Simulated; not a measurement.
# The substitutional impurity C_O in SiO2 (P3_121) at charge +1, part 2 of 2

One charge state (+1) of a substitutional impurity in SiO2 (P3_121), run in a cell of 72 host atoms with 1 O taken out and 1 C put in.

Plane-wave PAW DFT, r2SCAN; relaxation and single points of a defect supercell at fixed charge in a uniform background.

So far: Starting point; Geometry, r2SCAN.

## Step 3: Single point

Level of this step: plane-wave PAW DFT, r2SCAN; single point of a charged defect supercell on the structure relaxed with r2SCAN; PAW set soft_1.

Defect states can disperse in a cell of this size, so the energy is taken again at a 2×2×2 shifted mesh, on the relaxed structure. This run also reports how far each state near the gap is spread, and the spin density at the nuclei.

The sampling is now a 2×2×2 shifted mesh.

qp1_M1.point/input.yaml

```yaml
crystal:
  checkpoint: "../qp1_M1.relax.run"
  host: checkpoint
total_charge: 1
basis:
  ecutwfc: 500
  xc_grid: 2
hamiltonian:
  xc: r2scan
  pseudopotentials: { kind: paw, paw: { folder: soft_1 } }
kpoints:
  mp_grid: { grid: [2, 2, 2], shift: [0.5, 0.5, 0.5] }
magnetization:
  spin_polarized: true
  initial_magnetization: 1
  spin_locking: { lock_magnetization: hard }
scf:
  occupations: { method: fermi_dirac, width: 0.01 }
  max_iter: 100
output:
  forces: true
  eigenvalues: true
  charged_corrections:
    epsilon: [2.49, 2.49, 2.52]
    static_epsilon: [4.64, 4.64, 4.86]
    defect_position: [0.293394, 0.427913, 0.558959]
  eigenstates: { localisation: true }
  populations: true
  efg: {}
  band_densities: [{ bands: [v1, v1] }, { bands: [c1, c1] }]
  write_density: true
  write_potential: true
  volumetric_format: npy
checkpoint:
  read: "../qp1_M1.relax.run"
  write: "../qp1_M1.point.run"
  compress: false
  write_wavefunctions: false
  write_every: 100000
```

On the command line:

```sh
dft run input.yaml --threads 4 --pin off --max-ram 15073MiB --backend cpu --events-out ev --progress --plain --runs-dir out
```

Numbers of over 12 decimals in the logs are rounded to 6 here.

What it wrote:

```text
[...]
crystal.checkpoint: the structure is that of <dir>, a `relax` run, at its step 9: its result, under r2scan at a charge of 1 e; 72 atoms read, 0 with a starting moment; crystal.structure_sha256 for this input is
[...]
Crystal: 72 atoms, lattice volume = 908.797 Å³
Basis set: ecut = 500 eV, 23025 PW (Γ), exchange–correlation on 144×144×160 points (8 copies of the dense FFT grid, shifted against one another)
Bands: 263, of which v1, the nominal top of the filled ones, is band 191 counted from 1 (190 counted from 0)
Symmetry: 1 space group operations
[...]
k-points: 4 of 8 (time reversal used)
[...]
Stability of the state it starts from, as read at its close in the collinear treatment: not read, because the mixer in use, unlike msr1, does not test its closes by its own steps (another_mixer); its run was given moments
Starting moments: Σ|m| = 1 μB on 72 of 72 sites; this step starts from the density that it was given
[...]
SCF iter   9: F=-42402.963571 eV  HF=-42402.963571 eV  |F-HF|=5.00e-9  |Δ(HF+E_count)|=   7.28e-8  Δρ=1.06e-6 (↑1.06e-6 ↓4.48e-7)  dr2=9.28e-9  dr2_τ=9.77e-11  dr2_m=1.47e-9  M=1.000 μB ∫|m|=1.126 μB  ethr=5.40e-12  ⟨swp⟩=11.0  Hψ=13735  notcnv=0
SCF 1 converged in 9 iterations: F = -42402.963571 eV  dr2 = 9.28e-9
[...]
this state was not tested for a lower state beside it, because the mixer in use, unlike msr1, does not test its closes by its own steps (another_mixer; see scf.mixing.algorithm and scf.lower_state_search)
SCF converged after 9 iterations
Magnetization: 1.0000 μB (191.0000 up, 190.0000 down)
Absolute magnetization: 1.1282 μB (∫|ρ↑−ρ↓|, with the PAW one-centre terms)
[...]
Per-site moments (μB) at R_I (Å): [(-1.0588600202524617e-6, 0.665287), (2.0044180716165197e-5, 0.661738), (4.6742874792647845e-6, 0.664712), [... 69 left out ...]
Free energy (F): -42402.963571 eV
[...]
Internal energy: -42402.963571 eV  (E = F + TS)
E sigma→0 (E₀):  -42402.963571 eV
Fermi energy:    2.620169 (↑ 2.619126, ↓ 2.843274) eV
[...]
--- Forces (eV/Å), atoms counted from 1 ---
  atom   1  Si    -0.00148565     0.00324836    -0.00030636
  atom   2  Si    -0.00698603    -0.00166760    -0.00276320
  [... 1 atom left out ...]
  atom   4  O      0.00398816     0.00075992     0.00727219
  [... 4 atoms left out ...]
  atom   9  O     -0.00555690    -0.00443618    -0.00124733
  atom  10  Si     0.01214312    -0.00139979     0.00804646
  [... 3 atoms left out ...]
  atom  14  C     -0.00881688    -0.00007948     0.00015353
  atom  15  O     -0.00721230     0.00229023    -0.00221538
  atom  16  O     -0.00414601    -0.00427874    -0.00999238
  [... 9 atoms left out ...]
  atom  26  O      0.00817867     0.00498427    -0.00556125
  [... 3 atoms left out ...]
  atom  30  Si     0.01695159    -0.00850446     0.00064708
  [... 3 atoms left out ...]
  atom  34  O     -0.00649373    -0.00122860     0.00597808
  atom  35  O      0.00056940     0.00366836     0.00044544
  [... 37 atoms left out ...]
  max |Σ_I F_I| component: 4.93e-3 eV/Å
--- PAW observables at the nuclei: V_zz in 10²¹ V/m², potentials from the cell's mean, atoms counted from 1 ---
  [... 6 lines on atoms farther from the defect left out ...]
  atom   4  O  V_zz =    +8.398878   η = 0.6525   by run symmetry: allowed
            electrostatic potential = -618.581953 V   contact ρ = 2152.646598 e/Å³   contact ρ_s (e/Å³): all electrons -0.004970, valence -0.004212
  [... 8 lines on atoms farther from the defect left out ...]
  atom   9  O  V_zz =    +8.507135   η = 0.3345   by run symmetry: allowed
[...]
atom  10  Si V_zz =    +2.196770   η = 0.2317   by run symmetry: allowed
[...]
atom  14  C  V_zz =   +12.599451   η = 0.5519   by run symmetry: allowed
[...]
atom  15  O  V_zz =    +8.533622   η = 0.1029   by run symmetry: allowed
[...]
atom  16  O  V_zz =    +7.933964   η = 0.1605   by run symmetry: allowed
[...]
atom  26  O  V_zz =    +8.720661   η = 0.3265   by run symmetry: allowed
[...]
atom  30  Si V_zz =    +2.285451   η = 0.6308   by run symmetry: allowed
[...]
atom  34  O  V_zz =    +8.232895   η = 0.3151   by run symmetry: allowed
[...]
atom  35  O  V_zz =    +7.845459   η = 0.4297   by run symmetry: allowed
[...]
F Makov-Payne    = n/a  (the rows are of the electrons' constant alone; dft place-levels tells what screens the charge)
[...]
--- Band table (eV; the first three rows and the last of 8) ---
[...]
[... further k-points left out ...]
--- Löwdin populations: 72 sites ---
  site symbol       q [e]    m [muB]
     0     Si      2.1930     0.0000
     1     Si      2.1913     0.0002
  [... 1 atom left out ...]
     3      O      6.7471    -0.0000
  [... 4 atoms left out ...]
     8      O      6.7739     0.0047
     9     Si      2.3037    -0.0129
  [... 3 atoms left out ...]
    13      C      4.1567     0.9610
    14      O      6.7626     0.0400
    15      O      6.7547     0.0216
  [... 9 atoms left out ...]
    25      O      6.7884     0.0019
  [... 3 atoms left out ...]
    29     Si      2.3037    -0.0127
  [... 3 atoms left out ...]
    33      O      6.7555    -0.0027
    34      O      6.7473    -0.0068
  [... 37 atoms left out ...]
  spilling = 0.013631 (of n_electrons = 381.000000)
--- Band densities, each state counted as filled ---
  window                                       electrons  max residual (eV)  cut levels
  bands: [v1, v1]                    1.000000 + 1.000000             1.5e-4           0
  bands: [c1, c1]                    1.000000 + 1.000000             1.5e-4           0
```

The job ended after 6.3 min (4 threads of Arm Neoverse V1, shared host; peak memory 6.2 GiB).

In the SCF lines HF is the Harris–Foulkes energy and dr2 the Hartree energy of the density residual, in eV; the loop may stop once dr2 is under the threshold and the program's other checks hold. Hψ counts applications of the Hamiltonian.

Under r2SCAN at a 2×2×2 shifted mesh the largest force component on this structure is 0.02 eV/Å.

From eigenstates.tsv, first k-point; energies on the run's zero. The participation number counts the atoms that a state is spread over, of 72; bands count from 0.

```tsv
spin	band	energy (eV)	occupation	participation	largest share on	share
down	184	1.859	1.00	29.5	O72	0.09
down	185	1.958	1.00	28.8	O5	0.07
down	186	1.974	1.00	36.4	O59	0.05
down	187	1.986	1.00	34.9	O25	0.05
down	188	2.028	1.00	33.1	O18	0.06
down	189	2.054	1.00	24.7	O41	0.09
down	190	3.633	0.00	1.8	C14	0.74
down	191	4.902	0.00	1.8	C14	0.74
down	192	9.532	0.00	66.7	O16	0.02
down	193	10.205	0.00	54.1	O50	0.03
down	194	10.264	0.00	53.6	O4	0.03
up	185	1.905	1.00	29.0	C14	0.12
up	186	1.962	1.00	31.7	O52	0.06
up	187	1.983	1.00	33.2	O43	0.06
up	188	2.013	1.00	35.4	C14	0.07
up	189	2.035	1.00	32.4	O41	0.06
up	190	2.062	1.00	31.5	O41	0.07
up	191	3.170	0.00	1.9	C14	0.72
up	192	9.515	0.00	66.5	O16	0.02
up	193	10.199	0.00	55.9	O9	0.03
up	194	10.241	0.00	56.4	O4	0.03
up	195	10.421	0.00	63.8	O13	0.03
```

Under r2SCAN at the first k-point of a 2×2×2 shifted mesh, the highest filled state is spin up, spread over 32 of 72 atoms, and the lowest empty one, 1.11 eV above it, is spin up, spread over 2 of 72 atoms.

Valence electrons by atom (Löwdin), nearest atoms first, with the excess over far atoms of the same element, which can also hold differences between inequivalent host sites (the log counts sites from 0):

```tsv
atom	distance from the centre (Å)	electrons	excess
C14	0.04	4.157	-
Si10	1.83	2.304	0.110
Si30	1.89	2.304	0.110
O16	2.65	6.755	-0.032
O4	2.67	6.747	-0.039
O35	2.70	6.747	-0.039
O34	2.76	6.755	-0.031
O9	2.79	6.774	-0.012
```

The largest moments in the atoms' spheres: C14 0.54, O15 0.03, O16 0.02, O35 0.00, O27 0.00, O9 0.00 μB.

Isotropic hyperfine couplings from the contact spin densities (Fermi contact term with core polarisation, no dipolar part), the largest:

```tsv
atom	isotope	distance from the centre (Å)	contact spin density (e/Å³)	A (MHz)
C14	13C	0.04	1.02	170.0
O16	17O	2.65	0.264	-23.8
Si10	29Si	1.83	-0.150	19.7
Si30	29Si	1.89	-0.136	17.9
O15	17O	2.80	0.142	-12.8
Si12	29Si	4.16	0.0505	-6.6
O35	17O	2.70	-0.0389	3.5
O26	17O	3.26	0.0290	-2.6
O34	17O	2.76	-0.0258	2.3
O70	17O	3.53	0.0146	-1.3
```

Spin density in the bc plane at fractional x = 0.293, through the centre, with atoms of Si and O and C within 0.45 Å of it.

Ten even steps from '_' (-0.02 e/Å³) to '@' (0.36 e/Å³), each cell a mean:
```
________________________________________________________
________________________________________________________
________________________________________________________
________________________________________________________
________________________________________________________
________________________________________________________
________________________________________________________
________________________________________________________
____________________..::..______________________________
__________________..--**==....__________________________
____________________::++@@@@--..________________________
______________________..****--..________________________
________________________......__________________________
________________________________________________________
________________________________________________________
________________________________________________________
________________________________________________________
________________________________________________________
________________________________________________________
________________________________________________________
________________________________________________________
________________________________________________________
________________________________________________________
________________________________________________________
```
Columns run along b (9.8 Å), rows up along c (10.8 Å). Atoms in or near the plane, at fractional coordinates: Si at (0.27, 0.00), O at (0.43, 0.06), Si at (0.25, 0.49), C at (0.43, 0.56), Si at (0.77, 0.00), O at (0.93, 0.05), Si at (0.77, 0.50), O at (0.93, 0.56).

Valence density in the bc plane at fractional x = 0.293, through the centre, with atoms of Si and O and C within 0.45 Å of it. It is the smooth field of the valence electrons, not physical close to the nuclei.

Ten steps, logarithmic in the rise over the least value, from '_' (0.0 e/Å³) to '@' (7.2 e/Å³), each cell a mean:
```
::______..::----::::--------..______..------::----====--
________..::------::::....__________..::------::::......
......__....::::::::..______............::::::....______
------::..__........______::--==--::..........______..::
++**++--..______________..--++****==::______________::--
**##**==::______________::==**##**==::..____________::==
++++++--::..____________::--++++++==::..__________..::--
----------::::..____....::------------::::..____..::----
==----======--::....::==++++==------====--::..::--==++++
++----==++++==--::--++++****++--::--======--::--**%%%%##
++--::--======----++**##****++--::::--====----==##@@@@%%
==::....::----::--++++**++==--......::----::::==**####**
..____..::----::::--------::..______..------::::--====--
______..::--------::::....__________..::------::::....__
________..::::::::....______............::::::::..______
::::::............______..::--==--::............____....
++++==::..______________::==****++--..______________::--
****++--..______________::==**##**==::____________..::==
++++==--::..__________..::==++++++--::..__________..::==
--==--------::..____..::::--------------::..______..::--
--::--==++++==--....--==++++==----==++++==--....::======
++----==++**++==----**%%%%##++----==++++++--::--++##%%##
++--::::======----==##@@@@%%++--::::======----==##@@@@%%
==::....::----::::==**##%%**==::....::----::::==**%%%%##
```
Columns run along b (9.8 Å), rows up along c (10.8 Å). Atoms in or near the plane, at fractional coordinates: Si at (0.27, 0.00), O at (0.43, 0.06), Si at (0.25, 0.49), C at (0.43, 0.56), Si at (0.77, 0.00), O at (0.93, 0.05), Si at (0.77, 0.50), O at (0.93, 0.56).

Electrostatic potential energy in the bc plane at fractional x = 0.293, through the centre, with atoms of Si and O and C within 0.45 Å of it. With pseudopotentials it is smooth inside the atoms' cores, unlike the true potential.

Ten even steps from '0' (-32 eV) to '9' (10 eV), each cell a mean:
```
9999872110589999998620116889
9999986445799999999864458999
9999999888999999999988889999
9999999999999999999999999999
7579999999999975689999999999
5368999999999852489999999998
3258999999998742368999999985
0026899999988620158999999872
1137889999866653468899999864
5678778888510267788887786201
7899863236300068998752133000
9999730203632489998621203325
9999730202788899998720105899
9999863236899999999864357899
9999988888999999999998889999
9999999999999999999999999999
8899999999999964799999999999
5479999999999843689999999998
3368999999998633579999999986
0026899999997300268999999973
1037789999986410378899999874
5578767777620156787777787313
6899874113300078998742143000
9999861230332599998611203213
```
Columns run along b (9.8 Å; values clipped at the 3rd and 97th percentile), rows up along c (10.8 Å). Atoms in or near the plane, at fractional coordinates: Si at (0.27, 0.00), O at (0.43, 0.06), Si at (0.25, 0.49), C at (0.43, 0.56), Si at (0.77, 0.00), O at (0.93, 0.05), Si at (0.77, 0.50), O at (0.93, 0.56).

From the caveats of place-levels on the r2SCAN run of this state at a 2×2×2 shifted mesh, each cut to its opening words:

- charge +1 (1 μB): its displacements don't fall off away from the defect: farther atoms stand 0.031 Å off the host's places
- charge +1 (1 μB): flagged: stability check not made

## Step 4: Summary of results

| Quantity | Value |
| --- | --- |
| charge | +1 |
| total moment | 1.00 μB, locked in the input |
| energy gained in the first finished relaxation of this state as set up | 4.93 eV, from the randomly displaced start |
| largest displacement from the ideal sites | 0.28 Å |
| neighbours of C14 | Si 1.86, Si 1.86, O 2.66, O 2.66, O 2.71, O 2.74, O 2.78 Å |
| correction by place-levels, image charge and alignment (r2SCAN) | 0.42 eV |
| move of C14 off its site | 0.05 Å |
| highest filled state at the first k-point | spin up, spread over 32 of 72 atoms |
| lowest empty state at the first k-point | 1.11 eV above it, spin up, spread over 2 of 72 atoms |
| largest contact hyperfine coupling | 170 MHz (13C, C14) |

At charge +1 the cell relaxes by 4.93 eV from its start (a figure that depends in part on that start) in its first finished relaxation; after the last one (r2SCAN) atoms stand up to 0.28 Å from the ideal sites; at the first k-point the highest filled state is spread over 32 of 72 atoms and the lowest empty one lies 1.11 eV above it. place-levels (r2SCAN) holds charge +1 at 1 μB (lowest) and 3 μB (0.84 eV over the lowest), and puts (+1/0) at 0.66 eV above the valence top, with a gap of 6.60 eV. The energy fell by 4.933 eV from the randomly displaced start; against the sites as typed, Si30 ends farthest off, by 0.28 Å, once the mean shift is taken out. Against a neutral run at the same places, place-levels reads the difference in charge as narrow (1.16 Å where it is widest against the cell, wide from 1.48 Å); the carrier so read can be that of either run. Keep in mind: r2SCAN makes the gap too small and tends to spread out bound carriers.

[Logs are printed without paths, hosts, clocks, repeated set-up lines and the standing remarks that a program may print on its own settings, such as how far it seeks lower states.]

[Hosts, paths, dates, database ids (printed as entryN), source tags and the programs' standing remarks are cut or masked in the printed files.]

[A defect's name tells the site on which it was built; relaxed atoms can leave that site.]

[For some hosts the program warned that the k-mesh of the response run may be too coarse for force constants and the static dielectric constant; such warnings are not shown here.]
